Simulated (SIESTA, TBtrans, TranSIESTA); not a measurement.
# Transport through 1,6-hexanedithiolate between adatoms on two Au(111) faces, 3 x 3 cell (relaxed at zero bias, lead layers held), part 2 of 4

The experiment to be met: conductance 2.6e-4 G₀ ± 2.6e-5 at 300 K (scanning-tunnelling-microscope break junction, peak of the conductance histogram; Charge Transport in Single Au|Alkanedithiol|Au Junctions: Coordination Geometries and Conformational Degrees of Freedom (2008), arxiv:0802.2407). Which level of theory is enough for the transmission of 1,6-hexanedithiolate between adatoms on two Au(111) faces, 3 x 3 cell (relaxed at zero bias, lead layers held)? The current runs along the third cell vector; the first and last atoms are layers of the leads.

SIESTA 5.4.2, TBtrans 5.4.2 and TranSIESTA 5.4.2; PBE, numerical atomic orbitals (DZP, SZP on the leads), PseudoDojo norm-conserving files converted to PSML; other levels are named step by step (the session's first sound run).

So far. Step 2 (Relaxing the channel): The path lists 10 of the run's 22 geometries, picked evenly, with step numbers rebuilt afterwards that can be off by one. From the first geometry to the last the energy changes by -0.333 eV. Step 3 (One principal layer of the lead): SIESTA lists orbital radii in bohr. The longest on the lead's atoms, 6.13 bohr, is 3.24 Å, so two such orbitals overlap up to 6.49 Å; the nearest atoms of layers two apart are 9.78 Å apart.

**4. Self-consistent junction, 0 V, 94 atoms, case PBE, DZP, SZP on leads, periodic**

This step: PBE, numerical atomic orbitals (DZP, SZP on the leads), PseudoDojo norm-conserving files converted to PSML; periodic run of the junction (SIESTA 5.4.2).

System of this step: 1,6-hexanedithiolate between adatoms on two Au(111) faces, 3 x 3 cell as built, then relaxed. The cell holds 94 atoms: 74 Au, 2 S, 12 H and 6 C. Its edges and angles: a = 8.846 Å, b = 8.846 Å, c = 32.991 Å, α = 90.0°, β = 90.0°, γ = 60.0°. Regions: left electrode layer, 27 atoms (27 Au); scattering region, 40 atoms (20 Au, 2 S, 12 H and 6 C); right electrode layer, 27 atoms (27 Au). The structure's axis is c.

The junction runs as a periodic cell, and its Hamiltonian is saved for the transmission.

DEV.fdf reads:

```
SystemLabel DEV
NumberOfAtoms 94
NumberOfSpecies 4
%block ChemicalSpeciesLabel
  1 79 Au
  2 16 S
  3 1 H
  4 6 C
%endblock ChemicalSpeciesLabel
LatticeConstant 1.0 Ang
%block LatticeVectors
  8.845906 0.000000 0.000000
  4.422953 7.660779 0.000000
  0.000000 0.000000 32.991097
%endblock LatticeVectors
AtomicCoordinatesFormat Ang
%block AtomicCoordinatesAndAtomicSpecies
  0.000000 0.000000 1.203775 1
  1.474318 2.553593 1.203775 1
  2.948635 5.107186 1.203775 1
  2.948635 0.000000 1.203775 1
  4.422953 2.553593 1.203775 1
  5.897271 5.107186 1.203775 1
  5.897271 0.000000 1.203775 1
  7.371588 2.553593 1.203775 1
  8.845906 5.107186 1.203775 1
  1.474318 0.851198 3.611326 1
  2.948635 3.404791 3.611326 1
  4.422953 5.958384 3.611326 1
  4.422953 0.851198 3.611326 1
  5.897271 3.404791 3.611326 1
  7.371588 5.958384 3.611326 1
  7.371588 0.851198 3.611326 1
  8.845906 3.404791 3.611326 1
  10.320223 5.958384 3.611326 1
  2.948635 1.702395 6.018877 1
  4.422953 4.255988 6.018877 1
  5.897271 6.809581 6.018877 1
  5.897271 1.702395 6.018877 1
  7.371588 4.255988 6.018877 1
  8.845906 6.809581 6.018877 1
  8.845906 1.702395 6.018877 1
  10.320223 4.255988 6.018877 1
  11.794541 6.809581 6.018877 1
  4.403829 2.541285 8.105447 1
  3.699434 0.466347 8.925836 2
  1.928525 1.498570 10.285415 3
[... 58 atom lines left out ...]
  5.897271 1.702395 31.787322 1
  7.371588 4.255988 31.787322 1
  8.845906 6.809581 31.787322 1
  8.845906 1.702395 31.787322 1
  10.320223 4.255988 31.787322 1
  11.794541 6.809581 31.787322 1
%endblock AtomicCoordinatesAndAtomicSpecies
XC.Functional GGA
XC.Authors PBE
PAO.BasisSize DZP
PAO.EnergyShift 0.01 Ry
PAO.SplitNorm 0.15
Mesh.Cutoff 300 Ry
ElectronicTemperature 300 K
Spin non-polarized
MaxSCFIterations 200
SCF.MustConverge true
SCF.DM.Tolerance 0.0001
SCF.H.Tolerance 0.001 eV
SCF.Mixer.Method Pulay
SCF.Mixer.Weight 0.05
SCF.Mixer.History 10
WriteMullikenPop 1
%block PAO.BasisSizes
  Au SZP
%endblock PAO.BasisSizes
%block kgrid.MonkhorstPack
  4 0 0 0.0
  0 4 0 0.0
  0 0 2 0.0
%endblock kgrid.MonkhorstPack
%block TS.Elecs
  Left
  Right
%endblock TS.Elecs
%block TS.Elec.Left
  HS ELEC.TSHS
  chemical-potential Left
  semi-inf-direction -A3
  electrode-position 1
  bulk false
  Eta 0.0001 eV
  Out-of-core true
  tbt.Out-of-core false
%endblock TS.Elec.Left
%block TS.Elec.Right
  HS ELEC.TSHS
  chemical-potential Right
  semi-inf-direction +A3
  electrode-position end -1
  bulk false
  Eta 0.0001 eV
  Out-of-core true
  tbt.Out-of-core false
%endblock TS.Elec.Right
%block TS.ChemPots
  Left
  Right
%endblock TS.ChemPots
%block TS.ChemPot.Left
  mu V/2
  contour.eq
    begin
      C-Left
      T-Left
    end
%endblock TS.ChemPot.Left
%block TS.Contour.C-Left
  part circle
  from -130.0 eV + V/2 to -10 kT + V/2
  points 40
  method g-legendre
%endblock TS.Contour.C-Left
%block TS.Contour.T-Left
  part tail
  from prev to inf
  points 10
  method g-fermi
%endblock TS.Contour.T-Left
%block TS.ChemPot.Right
  mu -V/2
  contour.eq
    begin
      C-Right
      T-Right
    end
%endblock TS.ChemPot.Right
%block TS.Contour.C-Right
  part circle
  from -130.0 eV - V/2 to -10 kT - V/2
  points 40
  method g-legendre
%endblock TS.Contour.C-Right
%block TS.Contour.T-Right
  part tail
  from prev to inf
  points 10
  method g-fermi
%endblock TS.Contour.T-Right
TS.Elecs.Neglect.Principal true
TS.Contours.Eq.Pole 2.5 eV
%block TS.Contours.nEq
  neq
%endblock TS.Contours.nEq
%block TS.Contour.nEq.neq
  part line
  from -|V|/2 - 5 kT to |V|/2 + 5 kT
  delta 0.02 eV
  method mid-rule
%endblock TS.Contour.nEq.neq
SaveElectrostaticPotential true
DM.UseSaveDM true
SolutionMethod diagon
TS.HS.Save true
```

Started as:

```console
$ OMP_NUM_THREADS=1 mpirun -n 8 siesta DEV.fdf > periodic.scf0.out
```

Log:

```text
[set-up: chosen lines alone; mixer, timer, moment and ruler lines and repeats of a warning are left out throughout]
                           *  WELCOME TO SIESTA  *
reinit: Reading from file DEV.fdf
reinit: System Label: DEV
Semicore shell(s) with  8 electrons included in the valence for Au
# WARNING: This information might be incomplete!
siesta: System type = bulk
initatomlists: Number of atoms, orbitals, and projectors:     94  1126  1994
redata: Spin configuration                          = none
redata: Mesh Cutoff                                 =   300.0000 Ry
redata: Max. number of SCF Iter                     =      200
Total number of electrons:  1454.000000
siesta: k-grid: Number of k-points = 23
Attempting to read DM from file... Failed...
InitMesh: MESH = 80 x 80 x 360 = 2304000
InitMesh: Mesh cutoff (required, used) =   300.000   301.395 Ry
[...]
iscf     Eharris(eV)        E_KS(eV)     FreeEng(eV)     dDmax    Ef(eV) dHmax(eV)
   scf:    1  -298639.021524  -299536.844254  -299536.894534  1.707919  0.303605 63.396191
   scf:    2  -296901.696414  -299166.346506  -299166.443603  0.625779 -0.740987 86.722606
   scf:    3  -299410.254434  -299894.262758  -299894.331669  0.621344 -0.577766 35.405935
   scf:    4  -299802.391720  -299908.778856  -299908.840176  0.049615 -0.908605 34.701077
   scf:    5  -300008.990585  -299989.084337  -299989.166387  0.038741 -1.198226 13.565806
   scf:    6  -300020.716035  -300023.247857  -300023.321583  0.732923 -2.159844 14.364877
   scf:    7  -300022.851456  -300024.846578  -300024.904381  0.395112 -2.426348 17.817327
   scf:    8  -300051.282983  -300044.757766  -300044.849946  0.901564 -2.412075  6.884694
   scf:    9  -299881.110925  -299989.119872  -299989.194424  1.561605 -2.832983 30.981960
   scf:   10  -300052.684317  -300028.572976  -300028.635075  0.625226 -2.768163 25.681996
   scf:   11  -300050.735806  -300054.506974  -300054.574181  1.454112 -2.775693  4.640672
   scf:   12  -300054.965372  -300054.836736  -300054.902436  0.036344 -2.706033  3.993009
   scf:   13  -300055.355384  -300055.204031  -300055.269384  0.028026 -2.653206  2.897983
   scf:   14  -300055.431278  -300055.324212  -300055.389599  0.009582 -2.663588  2.292853
   scf:   15  -300055.567108  -300055.519978  -300055.585681  0.051807 -2.672209  0.511311
   scf:   16  -300055.532152  -300055.527737  -300055.593594  0.004997 -2.664249  0.395213
   scf:   17  -300055.536440  -300055.532828  -300055.598734  0.001771 -2.665717  0.189072
   scf:   18  -300055.527781  -300055.533098  -300055.599124  0.004352 -2.665550  0.206493
   scf:   19  -300055.536363  -300055.534970  -300055.601008  0.002924 -2.661843  0.173897
   scf:   20  -300055.536372  -300055.536435  -300055.602395  0.003903 -2.657922  0.075950
   scf:   21  -300055.536622  -300055.536717  -300055.602687  0.004022 -2.658001  0.040329
   scf:   22  -300055.536682  -300055.536791  -300055.602795  0.002407 -2.656641  0.041315
   scf:   23  -300055.536799  -300055.536865  -300055.602899  0.002308 -2.656319  0.025385
   scf:   24  -300055.536874  -300055.536892  -300055.602955  0.001143 -2.655722  0.011898
   scf:   25  -300055.536899  -300055.536898  -300055.602966  0.000408 -2.655779  0.004216
   scf:   26  -300055.536896  -300055.536897  -300055.602972  0.000069 -2.655720  0.004306
   scf:   27  -300055.536889  -300055.536893  -300055.602978  0.000120 -2.655742  0.002423
   scf:   28  -300055.536887  -300055.536890  -300055.602979  0.000046 -2.655752  0.001260
   scf:   29  -300055.536887  -300055.536889  -300055.602980  0.000036 -2.655794  0.000728
SCF Convergence by DM+H criterion
max |DM_out - DM_in|         :     0.0000361780
max |H_out - H_in|      (eV) :     0.0007283985
SCF cycle converged after 29 iterations
[...]
siesta: E_KS(eV) =          -300055.5369
[...]
Max    0.831695    constrained
[...]
[... cut ...]
[...]
siesta: Final energy (eV):
siesta:  Band Struct. =  -48448.954716
siesta:       Kinetic =   86297.764160
siesta:       Hartree = 1085199.382216
siesta:         Edftu =       0.000000
siesta:       Eso     =       0.000000
siesta:    Ext. field =       0.000000
siesta:         Exch. =  -49900.639170
siesta:         Corr. =   -3097.214984
siesta:     Bulk bias =       0.000000
siesta:   Exch.-corr. =  -52997.854154
siesta:  Ion-electron =-2266905.197238
siesta:       Ion-ion =  848350.368129
siesta:       Ekinion =       0.000000
siesta: D3 dispersion =       0.000000
siesta:         Total = -300055.536889
siesta:         Fermi =      -2.655794
[...]
WARNING: BASIS_ENTHALPY and BASIS_HARRIS_ENTHALPY files are deprecated. They will be removed in future releases.
[...]
dhscf: Vacuum level (max, mean) =    1.877539    1.412008 eV
[...]
Job completed
Job completed
```

Wall time 14 min (8 MPI ranks of Arm Neoverse V2, shared host); peak memory 2.2 GiB.

This step gave:

```yaml
free_energy: -300055.6030 eV
fermi_energy: -2.656 eV
orbitals: 1126
```

This run is periodic; the leads' self-energies come in only at the next step. The largest force on an atom between the electrode layers is 0.94 eV/Å; atoms there that the relaxation held count too.

**5. T(E) at 0 V, 94 atoms, case PBE, DZP, SZP on leads, periodic**

This step: PBE, numerical atomic orbitals (DZP, SZP on the leads), PseudoDojo norm-conserving files converted to PSML; Hamiltonian of the periodic cell between leads' self-energies (TBtrans 5.4.2).

T(E) comes from the Green function of the saved Hamiltonian with both leads attached, energy by energy.

TBT.fdf reads:

```
TS.Voltage 0 eV
TBT.HS DEV.TSHS
%block TBT.k
  4 0 0 0.0
  0 4 0 0.0
  0 0 1 0.0
%endblock TBT.k
%block TBT.Contour.line
  from -1.02 eV to 1.02 eV
  delta 0.04 eV
  method mid-rule
%endblock TBT.Contour.line
TBT.T.Bulk true
TBT.DOS.Gf true
TBT.T.Eig 3
TBT.Elecs.Eta 0.0001 eV
%include DEV.fdf
```

Started as:

```console
$ OMP_NUM_THREADS=1 mpirun -n 8 tbtrans TBT.fdf > periodic.tbt0.out
```

Log:

```text
[set-up: chosen lines alone; mixer, timer, moment and ruler lines and repeats of a warning are left out throughout]
                           *  WELCOME TO TBtrans  *
reinit: Reading from file TBT.fdf
reinit: System Label: DEV
tbt: Number of transport k-points = 10
tbt: Electronic temperature (reference)             =  300.0000 K
tbt: No applied bias
tbt:           >> Electrodes <<
tbt: >> Left
tbt:   Chemical shift                               =    0.000000 eV
tbt:   Electronic temperature                       =  300.000000 K
tbt:   Electrode self-energy imaginary Eta          =  0.1000E-03 eV
tbt: >> Right
tbt:   Chemical shift                               =    0.000000 eV
tbt:   Electronic temperature                       =  300.000000 K
tbt:   Electrode self-energy imaginary Eta          =  0.1000E-03 eV
ts:              >> TBtrans contour <<
 Left principal cell is perfect!
 Right principal cell is perfect!
Region (40): [A]-device
  [ 28 -- 67 ]
  [ 1 -- 27 ]
  [ 28 -- 35 ]
  [ 68 -- 94 ]
  [ 50 -- 67 ]
Region (4): [TRI] device region
tbt: [memory] sum of electrode and sparse: 28.965 MB
tbt: Estimated file size of DEV.TBT.nc: 2.215 MB
[...]
Currents (ensure entire Fermi function window):
Left -> Right, V [V] / I [A]:  0.00000     V /  0.00000     A
Left -> Right, V [V] / P [W]:  0.00000     V /  0.00000     W
```

Elapsed: 6.1 min, on 8 MPI ranks; peak memory 0.8 GiB.

This step gave:

```yaml
transmission_at_the_fermi_level: 0.003147
open_channels_of_the_lead: 7.685
conductance: 0.003166 G₀
```

One spin. The transmission by energy, zero at the Fermi level:

```tsv
energy (eV)	transmission
-1.000	0.0188
-0.920	0.0270
-0.880	0.0321
-0.800	0.0407
-0.760	0.0414
-0.720	0.0381
-0.640	0.0254
-0.600	0.0198
-0.520	0.0121
-0.440	0.00781
-0.360	0.00525
-0.320	0.00447
-0.240	0.00350
-0.160	0.00320
-0.120	0.00354
-0.040	0.00418
0.000	0.00315
0.040	0.00240
0.120	0.00165
0.160	0.00133
0.240	0.00121
0.320	0.00175
0.360	0.00283
0.440	0.00404
0.520	0.00154
0.600	9.4e-4
0.640	8.2e-4
0.720	7.0e-4
0.800	6.2e-4
0.880	5.8e-4
0.920	5.6e-4
1.000	5.3e-4
```

At the mean Fermi level; k in fractions of b1, b2. Transmission by k:

```tsv
k1	k2	weight	t
-0.25	-9.19e-18	0.125	0.001926
0	0	0.0625	0.0216
0.5	1.84e-17	0.0625	0.001981
-0.25	0.25	0.125	0.002379
0	0.25	0.125	0.001886
0.25	0.25	0.125	0.001672
0.5	0.25	0.125	0.001767
-0.25	0.5	0.125	0.001812
0	0.5	0.0625	0.002211
0.5	0.5	0.0625	0.001674
```

One spin. Table of open channels of the lead by energy, zero at the Fermi level:

energy (eV), open channels of the lead and a bar from the least value:
```
   -1.000       5.69 
   -0.920       5.69 
   -0.800       5.69 
   -0.720       5.69 
   -0.600       5.81 ##
   -0.520       5.81 ##
   -0.440       6.56 #############
   -0.320       7.68 ##############################
   -0.240       7.68 ##############################
   -0.160       7.68 ##############################
   -0.040       7.69 ##############################
    0.000       7.69 ##############################
    0.040       7.69 ##############################
    0.160       7.31 ########################
    0.240       7.31 ########################
    0.320       7.31 ########################
    0.440       7.31 ########################
    0.520       7.31 ########################
    0.600       7.31 ########################
    0.720       7.31 ########################
    0.800       7.31 ########################
    0.920       7.31 ########################
    1.000       7.31 ########################
```

Eigenchannel transmission against energy, zero at the Fermi level:

```tsv
energy (eV)	channel 1	channel 2
-1.000	0.0188	6.2e-6
-0.920	0.0270	7.2e-6
-0.880	0.0321	7.8e-6
-0.800	0.0407	9.4e-6
-0.720	0.0381	1.2e-5
-0.640	0.0254	1.6e-5
-0.600	0.0197	2.0e-5
-0.520	0.0120	3.5e-5
-0.440	0.00772	8.3e-5
-0.360	0.00511	1.5e-4
-0.320	0.00435	1.2e-4
-0.240	0.00345	4.9e-5
-0.160	0.00318	2.1e-5
-0.120	0.00352	1.5e-5
-0.040	0.00417	8.3e-6
0.000	0.00314	6.4e-6
0.040	0.00240	5.1e-6
0.120	0.00164	3.4e-6
0.160	0.00133	2.8e-6
0.240	0.00120	2.0e-6
0.320	0.00174	1.3e-6
0.360	0.00283	1.1e-6
0.440	0.00404	7.7e-7
0.520	0.00154	6.2e-7
0.600	9.4e-4	5.2e-7
0.640	8.2e-4	4.9e-7
0.720	6.9e-4	4.5e-7
0.800	6.2e-4	4.3e-7
0.880	5.8e-4	4.2e-7
0.920	5.6e-4	4.3e-7
1.000	5.3e-4	4.4e-7
```

The conductance is 0.00317 G0. At the Fermi level one eigenchannel carries it, with T = 0.0031 (means over the transverse mesh). A single transverse k-point gives 43 % of T at the Fermi level, so the value hangs on the mesh. By hand: With G0 = 2e²/h = 77.48 µS, G = 0.00317 × 77.48 µS = 0.245 µS, a resistance of 4.08 MΩ a cell.

**6. Self-consistent junction, 0 V, 30 atoms, case leads gold chains, as built**

This step: PBE, numerical atomic orbitals (DZP), PseudoDojo norm-conserving files converted to PSML; open system by non-equilibrium Green functions (TranSIESTA 5.4.2).

System of this step: 1,6-hexanedithiolate between two Au chains. The cell holds 30 atoms: 10 Au, 2 S, 12 H and 6 C. Its edges and angles: a = 13.288 Å, b = 10.483 Å, c = 35.205 Å, α = 90.0°, β = 90.0°, γ = 90.0°. Regions: left electrode layer, 3 atoms (3 Au); scattering region, 24 atoms (4 Au, 2 S, 12 H and 6 C); right electrode layer, 3 atoms (3 Au). Vacuum lies along a and b. The structure's axis is c.

Changed here: leads gold chains, as built. Chains are far cheaper leads than surfaces, but their narrow bands differ. The electrode was run again at this level first.

DEV.fdf reads:

```
SystemLabel DEV
NumberOfAtoms 30
NumberOfSpecies 4
%block ChemicalSpeciesLabel
  1 79 Au
  2 16 S
  3 1 H
  4 6 C
%endblock ChemicalSpeciesLabel
LatticeConstant 1.0 Ang
%block LatticeVectors
  13.287998 0.000000 0.000000
  0.000000 10.482921 0.000000
  0.000000 0.000000 35.204652
%endblock LatticeVectors
AtomicCoordinatesFormat Ang
%block AtomicCoordinatesAndAtomicSpecies
  6.643999 5.241461 1.300000 1
  6.643999 5.241461 3.900000 1
  6.643999 5.241461 6.500000 1
  6.643999 5.241461 9.100000 1
  6.643999 5.241461 11.700000 1
  4.907048 3.890327 12.524584 2
  3.924648 5.554421 13.945874 3
  4.177743 4.497002 14.072766 4
  3.250000 3.945552 14.255647 3
  6.081649 4.856092 15.037791 3
  5.149780 4.311083 15.234661 4
  5.407512 3.250000 15.343716 3
  4.284065 5.878819 16.444434 3
  4.540098 4.817003 16.544737 4
  3.607347 4.277026 16.748386 3
  6.439179 5.169554 17.512637 3
  5.505632 4.631138 17.716753 4
  5.760056 3.569028 17.818022 3
  4.644993 6.202086 18.916914 3
  4.896662 5.139544 19.026229 4
  3.961456 4.599646 19.221616 3
  6.797884 5.491497 20.009872 3
  5.865179 4.947323 20.189540 4
  6.110173 3.888074 20.317273 3
  5.132073 5.558069 21.733681 2
  6.643999 5.241461 23.504652 1
  6.643999 5.241461 26.104652 1
  6.643999 5.241461 28.704652 1
  6.643999 5.241461 31.304652 1
  6.643999 5.241461 33.904652 1
%endblock AtomicCoordinatesAndAtomicSpecies
XC.Functional GGA
XC.Authors PBE
PAO.BasisSize DZP
PAO.EnergyShift 0.01 Ry
PAO.SplitNorm 0.15
Mesh.Cutoff 300 Ry
ElectronicTemperature 300 K
Spin non-polarized
MaxSCFIterations 200
SCF.MustConverge true
SCF.DM.Tolerance 0.002
SCF.H.Tolerance 0.03 eV
TS.SCF.DM.Tolerance 0.0001
TS.SCF.H.Tolerance 2.205e-04 Ry
SCF.Mixer.Method Pulay
SCF.Mixer.Weight 0.1
SCF.Mixer.History 10
WriteMullikenPop 1
%block kgrid.MonkhorstPack
  1 0 0 0.0
  0 1 0 0.0
  0 0 5 0.0
%endblock kgrid.MonkhorstPack
%block TS.Elecs
  Left
  Right
%endblock TS.Elecs
%block TS.Elec.Left
  HS ELEC.TSHS
  DM-init bulk
  chemical-potential Left
  semi-inf-direction -A3
  electrode-position 1
  bulk true
  Eta 0.0001 eV
  Out-of-core true
  tbt.Out-of-core false
%endblock TS.Elec.Left
%block TS.Elec.Right
  HS ELEC.TSHS
  DM-init bulk
  chemical-potential Right
  semi-inf-direction +A3
  electrode-position end -1
  bulk true
  Eta 0.0001 eV
  Out-of-core true
  tbt.Out-of-core false
%endblock TS.Elec.Right
%block TS.ChemPots
  Left
  Right
%endblock TS.ChemPots
%block TS.ChemPot.Left
  mu V/2
  contour.eq
    begin
      C-Left
      T-Left
    end
%endblock TS.ChemPot.Left
%block TS.Contour.C-Left
  part circle
  from -130.0 eV + V/2 to -10 kT + V/2
  points 40
  method g-legendre
%endblock TS.Contour.C-Left
%block TS.Contour.T-Left
  part tail
  from prev to inf
  points 10
  method g-fermi
%endblock TS.Contour.T-Left
%block TS.ChemPot.Right
  mu -V/2
  contour.eq
    begin
      C-Right
      T-Right
    end
%endblock TS.ChemPot.Right
%block TS.Contour.C-Right
  part circle
  from -130.0 eV - V/2 to -10 kT - V/2
  points 40
  method g-legendre
%endblock TS.Contour.C-Right
%block TS.Contour.T-Right
  part tail
  from prev to inf
  points 10
  method g-fermi
%endblock TS.Contour.T-Right
TS.Elecs.Neglect.Principal true
TS.Contours.Eq.Pole 2.5 eV
%block TS.Contours.nEq
  neq
%endblock TS.Contours.nEq
%block TS.Contour.nEq.neq
  part line
  from -|V|/2 - 5 kT to |V|/2 + 5 kT
  delta 0.02 eV
  method mid-rule
%endblock TS.Contour.nEq.neq
SaveElectrostaticPotential true
DM.UseSaveDM true
SolutionMethod transiesta
TS.Voltage 0 eV
TS.SCF.dQ.Converge false
TS.Contours.nEq.Eta 0.005 eV
```

Started as:

```console
$ OMP_NUM_THREADS=1 mpirun -n 8 siesta DEV.fdf > chain.scf0.out
```

Log:

```text
[...]
initatomlists: Number of atoms, orbitals, and projectors:     30   354   394
siesta: k-grid: Number of k-points = 3
ts: Voltage                                         =    0.0000 Volts
Attempting to read DM, EDM from TSDE file... Failed...
Attempting to read DM from file... Failed...
InitMesh: MESH = 144 x 120 x 384 = 6635520
[...]
iscf     Eharris(eV)        E_KS(eV)     FreeEng(eV)     dDmax    Ef(eV) dHmax(eV)
[...]
ts-scf:   13   -49454.738841   -49454.756842   -49454.756842  0.001607 -5.236233  0.002899
[...]
ts-q:   123.455    56.557     0.472    56.557     0.462 -0.540E-01
ts-scf:   16   -49454.755835   -49454.756188   -49454.756188  0.000041 -5.236233  0.000337
[...]
SCF Convergence by DM+H criterion
max |DM_out - DM_in|         :     0.0000407858
max |H_out - H_in|      (eV) :     0.0003367097
     Q(TS) - Q(dev)          :    -0.0540419502
SCF cycle converged after 16 iterations
Total charge                  [Q]  :    237.94596
Excess charge                [dQ]  : -5.40420E-02
siesta:         Total =  -42062.235237
siesta:         Fermi =      -5.236233
dhscf: Vacuum level (max, mean) =    0.089144   -0.173997 eV
Job completed
```

Wall time 37 s (8 MPI ranks); peak memory 2.3 GiB.

The open region is not held to a fixed charge; it ends 0.054 electron under neutrality, which can shift levels.

[end of part 2 of 4]

[Logs are printed without paths, hosts, clocks, repeated set-up lines and the standing remarks that a program may print on its own settings, such as how far it seeks lower states.]

[Hosts, paths, dates, database ids (printed as entryN), source tags and the programs' standing remarks are cut or masked in the printed files.]

[The hand estimate by Mott's formula is printed only where it lies within 25 % of the full integral.]
